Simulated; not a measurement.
## Si_Zn in ZnO (P6_3mc), charge +1

Aim: the structure, spin and electronic states of Si_Zn in ZnO (P6_3mc) with charge +1. The model is a cell of 72 host atoms with 1 Zn taken out and 1 Si put in.

Method: plane-wave PAW DFT, r2SCAN; relaxation and single points of a defect supercell at fixed charge in a uniform background.

## (1) Set-up

The cell holds 72 atoms: 35 Zn, 36 O and 1 Si. Cell: a = 9.705 Å, b = 9.705 Å, c = 10.424 Å, α = 90.0°, β = 90.0°, γ = 120.0°. It derives from ZnO (space group P6_3mc). Nearest the centre at fractional (0.444, 0.556, 0.500): Si38 at 0.00 Å, O11 at 1.97 Å, O43 at 1.97 Å, O35 at 1.97 Å, O40 at 1.98 Å, Zn41 at 3.21 Å, Zn9 at 3.21 Å, Zn13 at 3.21 Å. The cell carries charge +1.

The host's dielectric constants go in as inputs: (5.30, 5.30, 5.34) for the electrons alone, (10.07, 10.07, 10.93) with the ions, from a response run on this crystal (DFPT, PBEsol) at that run's own cell.

The cell's shortest repeat is 9.7 Å.

The total moment is held at 1 μB.

## (2) Relaxing the atoms, r2SCAN

Each atom starts 0.05 Å or so off its site in a random direction: a symmetric start keeps its symmetry, and would miss off-centre moves and Jahn–Teller distortions. Forces are taken at one point at (¼, ¼, ¼). The cell holds 1 electron fewer than the neutral one, with a uniform background that keeps it neutral on the whole. The electron count is odd, so at least one spin is unpaired; this run locks the moment at 1 μB.

File qp1_M1.relax/input.yaml:

```yaml
crystal:
  lattice:
    - [9.70468648, 0.0, 0.0]
    - [-4.85234324, 8.40450503, 0.0]
    - [0.0, 0.0, 10.424417]
  atoms:
    - { symbol: Zn, position: [0.22222222, 0.11111111, 0.25020876] }
    - { symbol: Zn, position: [0.11111111, 0.22222222, 0.00020876] }
    - { symbol: O, position: [0.22222222, 0.11111111, 0.43994624] }
    - { symbol: O, position: [0.11111111, 0.22222222, 0.18994624] }
    - { symbol: Zn, position: [0.22222222, 0.11111111, 0.75020876] }
    - { symbol: Zn, position: [0.11111111, 0.22222222, 0.50020876] }
    - { symbol: O, position: [0.22222222, 0.11111111, 0.93994624] }
    - { symbol: O, position: [0.11111111, 0.22222222, 0.68994624] }
    - { symbol: Zn, position: [0.22222222, 0.44444444, 0.25020876] }
    - { symbol: Zn, position: [0.11111111, 0.55555556, 0.00020876] }
    - { symbol: O, position: [0.22222222, 0.44444444, 0.43994624] }
    - { symbol: O, position: [0.11111111, 0.55555556, 0.18994624] }
    - { symbol: Zn, position: [0.22222222, 0.44444444, 0.75020876] }
    - { symbol: Zn, position: [0.11111111, 0.55555556, 0.50020876] }
    - { symbol: O, position: [0.22222222, 0.44444444, 0.93994624] }
    - { symbol: O, position: [0.11111111, 0.55555556, 0.68994624] }
    - { symbol: Zn, position: [0.22222222, 0.77777778, 0.25020876] }
    - { symbol: Zn, position: [0.11111111, 0.88888889, 0.00020876] }
    - { symbol: O, position: [0.22222222, 0.77777778, 0.43994624] }
    - { symbol: O, position: [0.11111111, 0.88888889, 0.18994624] }
    - { symbol: Zn, position: [0.22222222, 0.77777778, 0.75020876] }
    - { symbol: Zn, position: [0.11111111, 0.88888889, 0.50020876] }
    - { symbol: O, position: [0.22222222, 0.77777778, 0.93994624] }
    - { symbol: O, position: [0.11111111, 0.88888889, 0.68994624] }
    - { symbol: Zn, position: [0.55555556, 0.11111111, 0.25020876] }
    - { symbol: Zn, position: [0.44444444, 0.22222222, 0.00020876] }
    - { symbol: O, position: [0.55555556, 0.11111111, 0.43994624] }
    - { symbol: O, position: [0.44444444, 0.22222222, 0.18994624] }
    - { symbol: Zn, position: [0.55555556, 0.11111111, 0.75020876] }
    - { symbol: Zn, position: [0.44444444, 0.22222222, 0.50020876] }
    - { symbol: O, position: [0.55555556, 0.11111111, 0.93994624] }
    - { symbol: O, position: [0.44444444, 0.22222222, 0.68994624] }
    - { symbol: Zn, position: [0.55555556, 0.44444444, 0.25020876] }
    - { symbol: Zn, position: [0.44444444, 0.55555556, 0.00020876] }
    - { symbol: O, position: [0.55555556, 0.44444444, 0.43994624] }
    - { symbol: O, position: [0.44444444, 0.55555556, 0.18994624] }
    - { symbol: Zn, position: [0.55555556, 0.44444444, 0.75020876] }
    - { symbol: Si, position: [0.44444444, 0.55555556, 0.50020876] }
    - { symbol: O, position: [0.55555556, 0.44444444, 0.93994624] }
    - { symbol: O, position: [0.44444444, 0.55555556, 0.68994624] }
    - { symbol: Zn, position: [0.55555556, 0.77777778, 0.25020876] }
    - { symbol: Zn, position: [0.44444444, 0.88888889, 0.00020876] }
    - { symbol: O, position: [0.55555556, 0.77777778, 0.43994624] }
    - { symbol: O, position: [0.44444444, 0.88888889, 0.18994624] }
    - { symbol: Zn, position: [0.55555556, 0.77777778, 0.75020876] }
    - { symbol: Zn, position: [0.44444444, 0.88888889, 0.50020876] }
    - { symbol: O, position: [0.55555556, 0.77777778, 0.93994624] }
    - { symbol: O, position: [0.44444444, 0.88888889, 0.68994624] }
    - { symbol: Zn, position: [0.88888889, 0.11111111, 0.25020876] }
    - { symbol: Zn, position: [0.77777778, 0.22222222, 0.00020876] }
    - { symbol: O, position: [0.88888889, 0.11111111, 0.43994624] }
    - { symbol: O, position: [0.77777778, 0.22222222, 0.18994624] }
    - { symbol: Zn, position: [0.88888889, 0.11111111, 0.75020876] }
    - { symbol: Zn, position: [0.77777778, 0.22222222, 0.50020876] }
    - { symbol: O, position: [0.88888889, 0.11111111, 0.93994624] }
    - { symbol: O, position: [0.77777778, 0.22222222, 0.68994624] }
    - { symbol: Zn, position: [0.88888889, 0.44444444, 0.25020876] }
    - { symbol: Zn, position: [0.77777778, 0.55555556, 0.00020876] }
    - { symbol: O, position: [0.88888889, 0.44444444, 0.43994624] }
    - { symbol: O, position: [0.77777778, 0.55555556, 0.18994624] }
    - { symbol: Zn, position: [0.88888889, 0.44444444, 0.75020876] }
    - { symbol: Zn, position: [0.77777778, 0.55555556, 0.50020876] }
    - { symbol: O, position: [0.88888889, 0.44444444, 0.93994624] }
    - { symbol: O, position: [0.77777778, 0.55555556, 0.68994624] }
    - { symbol: Zn, position: [0.88888889, 0.77777778, 0.25020876] }
    - { symbol: Zn, position: [0.77777778, 0.88888889, 0.00020876] }
    - { symbol: O, position: [0.88888889, 0.77777778, 0.43994624] }
    - { symbol: O, position: [0.77777778, 0.88888889, 0.18994624] }
    - { symbol: Zn, position: [0.88888889, 0.77777778, 0.75020876] }
    - { symbol: Zn, position: [0.77777778, 0.88888889, 0.50020876] }
    - { symbol: O, position: [0.88888889, 0.77777778, 0.93994624] }
    - { symbol: O, position: [0.77777778, 0.88888889, 0.68994624] }
  host:
    repeats: [3, 3, 2]
    atoms:
      - { symbol: Zn, position: [0.66666667, 0.33333333, 0.50041752] }
      - { symbol: Zn, position: [0.33333333, 0.66666667, 0.00041752] }
      - { symbol: O, position: [0.66666667, 0.33333333, 0.87989248] }
      - { symbol: O, position: [0.33333333, 0.66666667, 0.37989248] }
total_charge: 1
basis:
  ecutwfc: 500
  xc_grid: 2
hamiltonian:
  xc: r2scan
  pseudopotentials: { kind: paw, paw: { folder: soft_1 } }
kpoints:
  mp_grid: { grid: [1, 1, 1], shift: [0.25, 0.25, 0.25] }
magnetization:
  spin_polarized: true
  initial_magnetization: 1
  spin_locking: { lock_magnetization: hard }
scf:
  occupations: { method: fixed }
  max_iter: 100
output:
  forces: true
  charged_corrections:
    epsilon: [5.3, 5.3, 5.34]
    static_epsilon: [10.07, 10.07, 10.93]
    defect_position: [0.444444, 0.555556, 0.500209]
relax:
  f_tol: 0.02
  max_steps: 80
  random_displacement: { amplitude: 0.05, seed: 1216 }
checkpoint:
  write: "../qp1_M1.relax.run"
  compress: false
  write_wavefunctions: true
  write_every: 100000
```

Command:

```bash
> dft run input.yaml --threads 4 --pin off --max-ram 15073MiB --backend cpu --events-out ev --progress --plain --runs-dir out
```

Numbers of over 12 decimals in the logs are rounded to 6 here.

Log:

```text
[... repeated set-up lines and file paths are left out, and long positions are rounded to six places ...]
Warning: This run holds its total moment fixed (magnetization.spin_locking.lock_magnetization: hard) and mixes its density by anderson or broyden (scf.mixing.algorithm, typed or taken by auto). [...]
Engine: dft, aarch64-unknown-linux-gnu
Pseudopotentials: kind: paw
Pseudopotential: Zn, paw, valence charge 12, recommended cutoff 500 eV (meta_gga), soft_1/Zn.paw
Pseudopotential: O, paw, valence charge 6, recommended cutoff 500 eV (meta_gga), soft_1/O.paw
Pseudopotential: Si, paw, valence charge 4, recommended cutoff 500 eV (meta_gga), soft_1/Si.paw
Functional definition: r2SCAN
  parameter k0 = 0.174
  parameter k1 = 0.065
  parameter a1 = 4.9479
  exchange = r2scan_x(k0 = k0, k1 = k1, a1 = a1)
  correlation = r2scan_c
Crystal: 72 atoms, lattice volume = 850.248 Å³
Basis set: ecut = 500 eV, 21561 PW (Γ), exchange–correlation on 144×144×160 points (8 copies of the dense FFT grid, shifted against one another)
Bands: 392, of which v1, the nominal top of the filled ones, is band 320 counted from 1 (319 counted from 0)
Symmetry: 1 space group operations
k-points: 1
Non-local potential: Zn, projectors of the file, l = 0: 2, l = 1: 2, l = 2: 3, l = 3: 1
Non-local potential: O, projectors of the file, l = 0: 2, l = 1: 2, l = 2: 1
Non-local potential: Si, projectors of the file, l = 0: 2, l = 1: 2, l = 2: 1
PAW form: soft (Blöchl's): semilocal exchange-correlation on the pseudo side does not see the compensation charge
PAW frozen core: Zn, regenerated for the run's functional (the file was generated under x = pbe(κ = 0.804, μ = 0.219515), c = pbe(β = 0.066725))
PAW frozen core: O, regenerated for the run's functional (the file was generated under x = pbe(κ = 0.804, μ = 0.219515), c = pbe(β = 0.066725))
PAW frozen core: Si, regenerated for the run's functional (the file was generated under x = pbe(κ = 0.804, μ = 0.219515), c = pbe(β = 0.066725))
PAW one-centre angular grid: Zn, 590 points (default); XC on 160 Gauss nodes
PAW one-centre angular grid: O, 302 points (default); XC on 160 Gauss nodes
PAW one-centre angular grid: Si, 302 points (default); XC on 160 Gauss nodes
Initial density: superposition of atomic densities (chi_scale 0.1, normalization cell, long waves kept (reshape's long-wave potential 0.24 eV rms))
Starting moments: Σ|m| = 1 μB on 72 of 72 sites
Initial wavefunctions: pseudopotential atomic-orbital guess
Functional: x = r2scan, c = r2scan; τ floored in thin density (d = 2e-4 eV/Å³)
SCF iter   1: F=—  HF=-137561.632310 eV  |F-HF|=—  |Δ(HF+E_count)|=         —  Δρ=6.71e-2 (↑6.46e-2 ↓6.71e-2)  dr2=8.91e1  dr2_τ=4.14e-1  dr2_m=1.40e-2  M=1.000 μB ∫|m|=1.000 μB  β_m=1.20  ethr=3.10e-3  ⟨swp⟩=5.0  Hψ=2858  notcnv=0  defer=140
preconditioner: auto → Resta (q_TF=auto, 2.601 Å⁻¹)  ε∞=5.6  [insulator: Δε(μ)=0.871 eV  Ē_g=15.020 eV  n_scr=242 (ndim 8)  ℏωp=32.2 eV  f_vac=0.000  ε∞_Penn≈5.6]
spin=Collinear: Resta preconditioning applied to the charge; magnetization (m = ρ↑ − ρ↓) channel mixes plain (no charge-response kernel on spin).
SCF iter   2: F=—  HF=-137542.018317 eV  |F-HF|=—  |Δ(HF+E_count)|=    1.96e1  Δρ=3.50e-2 (↑3.50e-2 ↓3.48e-2)  dr2=3.03e1  dr2_τ=9.12e-2  dr2_m=3.57e-3  M=1.000 μB ∫|m|=1.026 μB  β_m=1.20  ethr=3.10e-3  ⟨swp⟩=2.0  Hψ=1429  notcnv=0  defer=137  κ⁻¹=1.0e0(r=1)
SCF iter   3: F=—  HF=-137537.426745 eV  |F-HF|=—  |Δ(HF+E_count)|=    4.59e0  Δρ=9.25e-3 (↑9.25e-3 ↓8.81e-3)  dr2=2.83e0  dr2_τ=1.76e-2  dr2_m=1.71e-2  M=1.000 μB ∫|m|=1.088 μB  β_m=1.20  ethr=3.10e-3  ⟨swp⟩=3.0  Hψ=1329  notcnv=0  defer=139  κ⁻¹=1.9e-2(r=2)
SCF iter   4: F=—  HF=-137536.889371 eV  |F-HF|=—  |Δ(HF+E_count)|=   5.37e-1  Δρ=5.17e-3 (↑4.95e-3 ↓5.17e-3)  dr2=7.21e-1  dr2_τ=8.29e-3  dr2_m=3.57e-3  M=1.000 μB ∫|m|=1.138 μB  β_m=1.20  ethr=4.43e-4  ⟨swp⟩=2.5  Hψ=1469  notcnv=0  defer=140  κ⁻¹=8.5e-3(r=3)
SCF iter   5: F=—  HF=-137537.263135 eV  |F-HF|=—  |Δ(HF+E_count)|=   3.74e-1  Δρ=3.77e-3 (↑3.77e-3 ↓3.66e-3)  dr2=2.44e-1  dr2_τ=2.06e-3  dr2_m=5.47e-4  M=1.000 μB ∫|m|=1.120 μB  β_m=1.20  ethr=1.13e-4  ⟨swp⟩=3.0  Hψ=1295  notcnv=0  defer=141  κ⁻¹=1.8e-3(r=4)
SCF iter   6: F=—  HF=-137537.437710 eV  |F-HF|=—  |Δ(HF+E_count)|=   1.75e-1  Δρ=2.02e-3 (↑1.88e-3 ↓2.02e-3)  dr2=7.29e-2  dr2_τ=5.16e-4  dr2_m=1.90e-4  M=1.000 μB ∫|m|=1.097 μB  β_m=1.20  ethr=3.81e-5  ⟨swp⟩=2.5  Hψ=1394  notcnv=0  defer=141  κ⁻¹=4.6e-4(r=5)
SCF iter   7: F=—  HF=-137537.425977 eV  |F-HF|=—  |Δ(HF+E_count)|=   1.17e-2  Δρ=6.45e-4 (↑6.45e-4 ↓5.75e-4)  dr2=8.15e-3  dr2_τ=6.58e-5  dr2_m=6.99e-5  M=1.000 μB ∫|m|=1.100 μB  β_m=1.20  ethr=1.14e-5  ⟨swp⟩=3.0  Hψ=1260  notcnv=0  defer=141  κ⁻¹=8.7e-5(r=6)
SCF iter   8: F=—  HF=-137537.421779 eV  |F-HF|=—  |Δ(HF+E_count)|=   4.20e-3  Δρ=3.73e-4 (↑3.73e-4 ↓3.59e-4)  dr2=2.44e-3  dr2_τ=2.36e-5  dr2_m=1.31e-5  M=1.000 μB ∫|m|=1.101 μB  β_m=1.20  ethr=1.28e-6  ⟨swp⟩=2.0  Hψ=1325  notcnv=0  defer=141  κ⁻¹=1.2e-5(r=7)
SCF iter   9: F=—  HF=-137537.427858 eV  |F-HF|=—  |Δ(HF+E_count)|=   6.08e-3  Δρ=2.64e-4 (↑2.32e-4 ↓2.64e-4)  dr2=9.43e-4  dr2_τ=5.15e-6  dr2_m=5.41e-6  M=1.000 μB ∫|m|=1.101 μB  β_m=1.20  ethr=3.82e-7  ⟨swp⟩=2.0  Hψ=1292  notcnv=0  defer=141  κ⁻¹=3.9e-6(r=8)
[...]
relax step   7: F+E_penalty+E_count = -137541.67458902 eV  Δ(F+E_penalty+E_count) = -8.673e-5 eV  max|allowed force component| = 7.828e-3 eV/Å  Δτ_max = 0.0030 Å  (7 SCF iters, accepted)
NSCF: frozen V_eff on 1 k-points
the band table was solved once a step of the walk had ended and its energy, with any forces and stress, was formed, with the checks that follow a solve (3073 applications of the Hamiltonian). They found nothing against the state; [...]
iter 1 solved again at ethr=1.79e-12 eV; its pass at ethr=3.10e-3 eV (dr2=1.14e-8 eV) is discarded
SCF iter   1: F=—  HF=-137541.674589 eV  |F-HF|=—  |Δ(HF+E_count)|=         —  Δρ=8.44e-7 (↑7.90e-7 ↓8.44e-7)  dr2=1.14e-8  dr2_τ=1.84e-10  dr2_m=3.14e-10  M=1.000 μB ∫|m|=1.044 μB  β_m=1.20  ethr=1.79e-12  ⟨swp⟩=2.0  Hψ=2779  notcnv=0
SCF iter   2: F=-137541.674589 eV  HF=-137541.674589 eV  |F-HF|=1.22e-8  |Δ(HF+E_count)|=   1.21e-8  Δρ=5.82e-7 (↑5.82e-7 ↓5.66e-7)  dr2=6.47e-9  dr2_τ=6.04e-11  dr2_m=1.29e-11  M=1.000 μB ∫|m|=1.044 μB  ethr=1.78e-12  ⟨swp⟩=2.0  Hψ=1431  notcnv=0
SCF 8 converged in 2 iterations: F = -137541.674589 eV  dr2 = 6.47e-9
NSCF: frozen V_eff on 1 k-points
the band table was solved once a step of the walk had ended and its energy, with any forces and stress, was formed, with the checks that follow a solve (2211 applications of the Hamiltonian). They found nothing against the state; [...]
SCF converged after 2 iterations
Stability not checked: this state was not tested for a lower state beside it, because the mixer in use, unlike msr1, does not test its closes by its own steps (another_mixer; see scf.mixing.algorithm and scf.lower_state_search)
Magnetization: 1.0000 μB (320.0000 up, 319.0000 down)
Absolute magnetization: 1.0592 μB (∫|ρ↑−ρ↓|, with the PAW one-centre terms)
Spin contamination: 0.0002 ħ² per cell (⟨S²⟩ above its minimum at these occupations)
Per-site moments (μB) at R_I (Å): [(0.00157962, 0.807165), (0.00176492, 0.811295), (0.011017, 0.802858), [... 69 left out ...]
Free energy (F): -137541.674589 eV
Harris-Foulkes:  -137541.674589 eV  (|F-HF|=1.22e-8)
Internal energy: -137541.674589 eV  (E = F + TS)
E sigma→0 (E₀):  -137541.674589 eV
Fermi energy:    9.392606 (↑ 9.392606, ↓ 6.732296) eV
--- Per-component energies (eV) ---
  E_band       = 801.584742
  E_kinetic    = 11228.753022
  E_local      = -78631.347389  (includes V_loc(G=0)·N_el)
  E_nonlocal   = 30989.457008
  E_hartree    = 29692.175964
  E_xc         = -5021.000204
  E_vxc        = -5476.555000  (∫ρ·V_xc dr)
  E_paw        = -73598.441818  (= ΣΔE_a)
  E_vpaw       = -17015.558640  (= ΣTr[D̂ρ^β])
  E_aug_tail   = 0.011744  (compensation charges beyond the density's cutoff)
  E_vtau       = 322.472115  (kinetic-family band-sum trace: ∫τ·v_τ [+ j·A + Jᵃ·Aᵃ] dr)
  E_ewald      = -52193.665012
  E_core_change = -7.617904  (= ΣΔE_core)
  E_smearing   = -0.000000  (= −TS)
  E_closure    = -0.000000  (closes the sum)
  E_deformation_potential = 14.148128  (in the stress; not in F)
  Σ components = -137541.674589   (vs F -137541.674589, Δ=0.00e0)
--- Forces (eV/Å), atoms counted from 1 ---
  atom   1  Zn    -0.00045361     0.00171041    -0.00040619
  atom   2  Zn    -0.00030356    -0.00060248    -0.00004528
  [... 6 atoms left out ...]
  atom   9  Zn     0.00240173     0.00214057     0.00218371
  [... 1 atom left out ...]
  atom  11  O      0.00006988     0.00281178    -0.00772463
  [... 1 atom left out ...]
  atom  13  Zn     0.00104924     0.00134196    -0.00206473
  [... 19 atoms left out ...]
  atom  33  Zn     0.00062478     0.00038447    -0.00011152
  [... 1 atom left out ...]
  atom  35  O     -0.00190007    -0.00007495     0.00137639
  [... 2 atoms left out ...]
  atom  38  Si    -0.00544332     0.00263244     0.00280595
  [... 1 atom left out ...]
  atom  40  O      0.00185774    -0.00302885    -0.00054423
  atom  41  Zn    -0.00026867    -0.00096873     0.00136333
  [... 1 atom left out ...]
  atom  43  O      0.00168533    -0.00056632    -0.00203274
  [... 1 atom left out ...]
  atom  45  Zn     0.00025240    -0.00036914    -0.00121365
  [... 27 atoms left out ...]
  max |Σ_I F_I| component: 7.71e-3 eV/Å
--- Charged-cell corrections in eV (Makov–Payne, q = +1.000 e, ε = [10.070, 10.070, 10.930]) ---
  F (periodic)     = -137541.674589  (uncorrected; the corrections below are reported, never added to it)
  E_corr1          = +0.209311  (monopole, q²α_M/2ε̄L, of the cell on which ε is isotropic)
  F Makov-Payne    = -137541.465278  (F + E_corr1; no measured alignment; for a localised charge, not one spread in a band: unchecked)
  no potential alignment in this run, which stands beside a crystal: run the host's input off dft write-host-input, and read the two finished runs by dft place-levels (neither reads a slab, a wire or a sheet, whose cell leaves a vacuum)
--- Band table (eV) ---
  k-point 0 ↑: bands = ["-13.9663", "-12.8121", "-12.8060", "-12.7847", [... 384 left out ...] "17.5209", "17.6289", "17.7753", "17.8046"]
  k-point 0 ↓: bands = ["-13.9467", "-12.7907", "-12.7844", "-12.7652", [... 384 left out ...] "17.5536", "17.6627", "17.8065", "17.8380"]
--- Relaxed structure (7 steps of the walk, 7 accepted, 0 SCFs on fresh bases) ---
  F+E_penalty+E_count = -137541.67458902 eV   max|allowed force component| = 7.828e-3 eV/Å
  atoms:
    - { symbol: Zn, position: [0.221168, 0.110068, 0.248019] }
    - { symbol: Zn, position: [0.110552, 0.222540, 0.000640] }
    [... 6 atoms left out ...]
    - { symbol: Zn, position: [0.223093, 0.445136, 0.246159] }
    [... 1 atom left out ...]
    - { symbol: O, position: [0.256773, 0.462062, 0.449583] }
    [... 1 atom left out ...]
    - { symbol: Zn, position: [0.215995, 0.441533, 0.750190] }
    [... 19 atoms left out ...]
    - { symbol: Zn, position: [0.554376, 0.445165, 0.246225] }
    [... 1 atom left out ...]
    - { symbol: O, position: [0.537710, 0.461933, 0.449637] }
    [... 2 atoms left out ...]
    - { symbol: Si, position: [0.443938, 0.555552, 0.501572] }
    [... 1 atom left out ...]
    - { symbol: O, position: [0.443858, 0.555701, 0.661234] }
    - { symbol: Zn, position: [0.554411, 0.776560, 0.246245] }
    [... 1 atom left out ...]
    - { symbol: O, position: [0.537318, 0.742724, 0.449531] }
    [... 1 atom left out ...]
    - { symbol: Zn, position: [0.557932, 0.783539, 0.750294] }
    [... 27 atoms left out ...]
```

It took 10 min on 4 threads of Arm Neoverse V1, shared host; peak memory 5 GiB; 39 min of CPU time.

Step by step:

| step | energy less that of the first step (eV) | largest force component (eV/Å) |
| --- | --- | --- |
| 1 | 0.0000 | 2.6929 |
| 2 | -1.4330 | 2.9981 |
| 3 | -3.9654 | 1.9392 |
| 4 | -4.1958 | 0.9412 |
| 5 | -4.2451 | 0.0927 |
| 6 | -4.2456 | 0.0204 |
| 7 | -4.2457 | 0.0078 |

The atoms that moved most (Å, from the sites as typed, ahead of the random displacement, the mean shift of all atoms taken out):

| atom | dx | dy | dz | length |
| --- | --- | --- | --- | --- |
| O43 | -0.001 | -0.295 | 0.101 | 0.312 |
| O11 | 0.256 | 0.147 | 0.102 | 0.312 |
| O35 | -0.252 | 0.146 | 0.103 | 0.309 |
| O40 | -0.001 | 0.000 | -0.298 | 0.298 |
| Zn37 | 0.042 | -0.026 | 0.004 | 0.050 |
| Zn13 | -0.040 | -0.025 | 0.001 | 0.048 |
| Zn45 | 0.001 | 0.048 | 0.002 | 0.048 |
| Zn14 | -0.033 | 0.031 | 0.012 | 0.047 |

The largest force component ends at 0.0078 eV/Å, within the tolerance of 0.02 eV/Å. The energy fell by 4.25 eV, counted from the randomly displaced start.

Neighbours of Si38 at the end:

| atom | distance (Å) |
| --- | --- |
| O11 | 1.664 |
| O43 | 1.664 |
| O40 | 1.664 |
| O35 | 1.665 |
| Zn13 | 3.223 |
| Zn45 | 3.224 |
| Zn37 | 3.225 |
| Zn33 | 3.245 |
| Zn9 | 3.246 |
| Zn41 | 3.246 |
| O36 | 3.252 |
| Zn30 | 3.264 |
| Zn62 | 3.266 |
| Zn70 | 3.268 |
| Zn6 | 3.268 |
| Zn14 | 3.269 |

[end of part 1 of 2]

[Logs are printed without paths, hosts, clocks, repeated set-up lines and the standing remarks that a program may print on its own settings, such as how far it seeks lower states.]

[Hosts, paths, dates, database ids (printed as entryN), source tags and the programs' standing remarks are cut or masked in the printed files.]

[A defect's name tells the site on which it was built; relaxed atoms can leave that site.]

[For some hosts the program warned that the k-mesh of the response run may be too coarse for force constants and the static dielectric constant; such warnings are not shown here.]
